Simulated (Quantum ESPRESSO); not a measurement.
# Be5Fe: a ladder in cutoff, mesh and threshold together, part 2 of 2

One start of Be5Fe is run at each rung of cutoff, mesh and threshold together.

Quantum ESPRESSO 7.5; PBE; plane waves with GBRV 1.5 PBE potentials, no spin-orbit coupling (settings of the first rung).

So far, largest spin moment in the atom's sphere (μB): step 2 (rung 1, start ferro +) 1.22; step 3 (rung 2, start ferro +) 1.45.

## (4) Rung 3, start ferro +

The input, pw.py:

```python
from ase import Atoms
from ase.calculators.espresso import Espresso, EspressoProfile

atoms = Atoms(['Be', 'Be', 'Be', 'Be', 'Be', 'Fe'],
    cell=[[0.0, 2.91930543, 2.91930543],
         [2.91930543, 0.0, 2.91930543],
         [2.91930543, 2.91930543, 0.0]],
    scaled_positions=[[0.87575571, 0.87575571, 0.87575571],
         [0.87575571, 0.87575571, 0.37273286],
         [0.87575571, 0.37273286, 0.87575571],
         [0.37273286, 0.87575571, 0.87575571],
         [0.5, 0.5, 0.5],
         [0.25, 0.25, 0.25]],
    pbc=True,
    magmoms=[0.0, 0.0, 0.0, 0.0, 0.0, 2.8])
input_data = {
    'control': {'calculation': 'scf', 'prefix': 'pwscf', 'outdir': './tmp', 'disk_io': 'nowf', 'tprnfor': True, 'tstress': True},
    'system': {'ecutwfc': 40.0, 'ecutrho': 280.0, 'nbnd': 29, 'occupations': 'smearing', 'smearing': 'fd', 'degauss': 0.00734986, 'nspin': 2},
    'electrons': {'conv_thr': 1.2e-08, 'electron_maxstep': 150, 'mixing_beta': 0.3},
}
atoms.calc = Espresso(
    profile=EspressoProfile(command='mpirun -n 2 pw.x -nk 2', pseudo_dir='pseudo'),
    pseudopotentials={'Fe': 'fe_pbe_v1.5.uspp.F.UPF', 'Be': 'be_pbe_v1.4.uspp.F.UPF'},
    input_data=input_data,
    kpts=(8, 8, 8),
    koffset=(0, 0, 0))
atoms.get_potential_energy()
energy = atoms.calc.results['free_energy']
print(f'free energy: {energy:.6f} eV')
print('site moments (muB):', atoms.get_magnetic_moments().round(3))
```

Launch:

```
> OMP_NUM_THREADS=1 python3 pw.py > pw.log
```

What it wrote:

```text
     [... lines left out ...]
free energy: -5328.248975 eV
site moments (muB): [-0.002 -0.002 -0.002 -0.002  0.003  1.393]
--- espresso.pwo ---
Program PWSCF v.7.5 starts
     [... lines left out ...]
     number of atoms/cell      =            6
     [... lines left out ...]
     number of electrons       =        36.00
     number of Kohn-Sham states=           29
     kinetic-energy cutoff     =      40.0000  Ry
     charge density cutoff     =     280.0000  Ry
     scf convergence threshold =      1.2E-08
     [... lines left out ...]
     24 Sym. Ops. (no inversion) found
     [... lines left out ...]
     number of k points=    29  Fermi-Dirac smearing, width (Ry)=  0.0073
     [... lines left out ...]
     iteration # 14     ecut=    40.00 Ry     beta= 0.30
     [... lines left out ...]
     Magnetic moment per site  (integrated on atomic sphere of radius R)
     atom   1 (R=0.205)  charge=  2.9243  magn= -0.0024
     atom   2 (R=0.205)  charge=  2.9243  magn= -0.0024
     atom   3 (R=0.205)  charge=  2.9243  magn= -0.0024
     atom   4 (R=0.205)  charge=  2.9243  magn= -0.0024
     atom   5 (R=0.205)  charge=  2.7036  magn=  0.0033
     atom   6 (R=0.242)  charge= 14.3260  magn=  1.3933
     [... lines left out ...]
     the Fermi energy is    10.2514 ev
!    total energy              =    -391.61911067 Ry
     estimated scf accuracy    <          3.6E-09 Ry
     smearing contrib. (-TS)   =      -0.00749321 Ry
     [... lines left out ...]
     total magnetization       =     1.49 Bohr mag/cell
     absolute magnetization    =     1.66 Bohr mag/cell
     convergence has been achieved in  14 iterations
     [... lines left out ...]
     Total force =     0.003328     Total SCF correction =     0.000001
     [... lines left out ...]
          total   stress  (Ry/bohr**3)                   (kbar)     P=       -5.91
     [... lines left out ...]
```

Run time: 27 s. Hardware: 2 MPI ranks of AMD EPYC 7B13 (Zen 3), shared host; peak memory 0.38 GiB.

Read from the output:

- magnetization: 1.485 μB
- final state: ferromagnetic
- largest moment: 1.393 μB

## (5) Rung 4, start ferro +

Changes to pw.py since step 4:

```diff
@@ -17,4 +17,4 @@
     'control': {'calculation': 'scf', 'prefix': 'pwscf', 'outdir': './tmp', 'disk_io': 'nowf', 'tprnfor': True, 'tstress': True},
-    'system': {'ecutwfc': 40.0, 'ecutrho': 280.0, 'nbnd': 29, 'occupations': 'smearing', 'smearing': 'fd', 'degauss': 0.00734986, 'nspin': 2},
-    'electrons': {'conv_thr': 1.2e-08, 'electron_maxstep': 150, 'mixing_beta': 0.3},
+    'system': {'ecutwfc': 52.0, 'ecutrho': 364.0, 'nbnd': 29, 'occupations': 'smearing', 'smearing': 'fd', 'degauss': 0.00734986, 'nspin': 2},
+    'electrons': {'conv_thr': 6e-10, 'electron_maxstep': 150, 'mixing_beta': 0.3},
 }
@@ -24,3 +24,3 @@
     input_data=input_data,
-    kpts=(8, 8, 8),
+    kpts=(10, 10, 10),
     koffset=(0, 0, 0))
```

Launch:

```
> OMP_NUM_THREADS=1 python3 pw.py > pw.log
```

What it wrote:

```text
     [... lines left out ...]
free energy: -5328.267709 eV
site moments (muB): [-0.003 -0.003 -0.003 -0.003  0.003  1.396]
--- espresso.pwo ---
Program PWSCF v.7.5 starts
     [... lines left out ...]
     number of atoms/cell      =            6
     [... lines left out ...]
     number of electrons       =        36.00
     number of Kohn-Sham states=           29
     kinetic-energy cutoff     =      52.0000  Ry
     charge density cutoff     =     364.0000  Ry
     scf convergence threshold =      6.0E-10
     [... lines left out ...]
     24 Sym. Ops. (no inversion) found
     [... lines left out ...]
     number of k points=    47  Fermi-Dirac smearing, width (Ry)=  0.0073
     [... lines left out ...]
     iteration # 16     ecut=    52.00 Ry     beta= 0.30
     [... lines left out ...]
     Magnetic moment per site  (integrated on atomic sphere of radius R)
     atom   1 (R=0.205)  charge=  2.9246  magn= -0.0026
     atom   2 (R=0.205)  charge=  2.9246  magn= -0.0026
     atom   3 (R=0.205)  charge=  2.9246  magn= -0.0026
     atom   4 (R=0.205)  charge=  2.9246  magn= -0.0026
     atom   5 (R=0.205)  charge=  2.7039  magn=  0.0031
     atom   6 (R=0.242)  charge= 14.3269  magn=  1.3958
     [... lines left out ...]
     the Fermi energy is    10.2469 ev
!    total energy              =    -391.62048761 Ry
     estimated scf accuracy    <          5.0E-11 Ry
     smearing contrib. (-TS)   =      -0.00769965 Ry
     [... lines left out ...]
     total magnetization       =     1.49 Bohr mag/cell
     absolute magnetization    =     1.66 Bohr mag/cell
     convergence has been achieved in  16 iterations
     [... lines left out ...]
     Total force =     0.003638     Total SCF correction =     0.000002
     [... lines left out ...]
          total   stress  (Ry/bohr**3)                   (kbar)     P=       -1.50
     [... lines left out ...]
```

Elapsed: 61 s, on 2 MPI ranks; peak memory 0.42 GiB.

Numbers from this step:

* magnetization: 1.486 μB
* final state: ferromagnetic
* largest moment: 1.396 μB

## (6) An input with a fault

As a test, an input with a fault in it is run.

The input, pw.in:

```
&CONTROL
  calculation = 'scf'
  prefix = 'pwscf'
  outdir = './tmp'
  pseudo_dir = './pseudo'
  disk_io = 'nowf'
  tprnfor = .true.
  tstress = .true.
/
&SYSTEM
  ibrav = 0
  nat = 6
  ntyp = 2
  ecutwfc = 40
  ecutrho = 280
  nbnd = 29
  occupations = 'smearing'
  smearing = 'fd'
  degauss = 0.00734986
  nspin = 2
  starting_magnetization(1) = 0
  starting_magnetization(2) = 0.175
/
&ELECTRONS
  conv_thr = 1.2d-08
  electron_maxstep = 100
  mixing_beta = 0.3
/
ATOMIC_SPECIES
Be      9.0122 missing.upf
Fe     55.8450 fe_pbe_v1.5.uspp.F.UPF
CELL_PARAMETERS angstrom
   0.0000000000    2.9193054303    2.9193054303
   2.9193054303    0.0000000000    2.9193054303
   2.9193054303    2.9193054303    0.0000000000
ATOMIC_POSITIONS crystal
Be      0.8757557100    0.8757557100    0.8757557100
Be      0.8757557100    0.8757557100    0.3727328600
Be      0.8757557100    0.3727328600    0.8757557100
Be      0.3727328600    0.8757557100    0.8757557100
Be      0.5000000000    0.5000000000    0.5000000000
Fe      0.2500000000    0.2500000000    0.2500000000
K_POINTS automatic
10 10 10 0 0 0
```

Launch:

```
> OMP_NUM_THREADS=1 mpirun -n 2 pw.x -nk 2 -in pw.in > pw.out
```

What it wrote:

```text
     [... lines left out ...]
Program PWSCF v.7.5 starts
     Error in routine readpp (1):
     file ./pseudo/missing.upf not found
 %%%%%%%%%%%%%%%%%%%%%%%%%%%%%%%%%%%%%%%%%%%%%%%%%%%%%%%%%%%%%%%%%%%%%%%%%%%%%%
     stopping ...
```

Elapsed: 0.75 s, on 2 MPI ranks; peak memory 0.05 GiB.

The input was rejected at the start.

The program's message: “readpp (1): file ./pseudo/missing.upf not found”

The fault put into the input: a potential file that isn't there.

## (7) The rungs together

Ladder, by row:

```csv
rung,cutoff (eV),mesh,state from the first start,"moment, first (μB)",CPU time (s)
1,299,4x4x4,ferromagnetic,1.225,9.58
2,408,6x6x6,ferromagnetic,1.454,20.44
3,544,8x8x8,ferromagnetic,1.393,52.54
4,707,10x10x10,ferromagnetic,1.396,121.6
```

## (8) Outcome

| Quantity | Value |
| --- | --- |
| range of the largest moment, first start | 1.22 to 1.45 μB |
| range of CPU time | 9.6 s to 2 min |
| first rung that agrees with the last (margins below) | 3 |

**Reading.** From rung 3 on the states are those of the last rung, the moments stay within 0.03 μB of it; rung 3 took 43 % of its CPU time. Energies are free energies at an electronic temperature of 1160 K, which lowers moments and differences where the moments are itinerant.

[Logs and program files are shortened in this print: banners, set-up blocks, solver, clock and traceback lines can be left out without a mark of their own.]

[Logs are printed without paths, hosts, clocks, repeated set-up lines and the standing remarks that a program may print on its own settings, such as how far it seeks lower states.]

[Hosts, paths, dates, database ids (printed as entryN), source tags and the programs' standing remarks are cut or masked in the printed files.]

[Where a cell is said to come from a database of computed structures, the database is the Materials Project.]
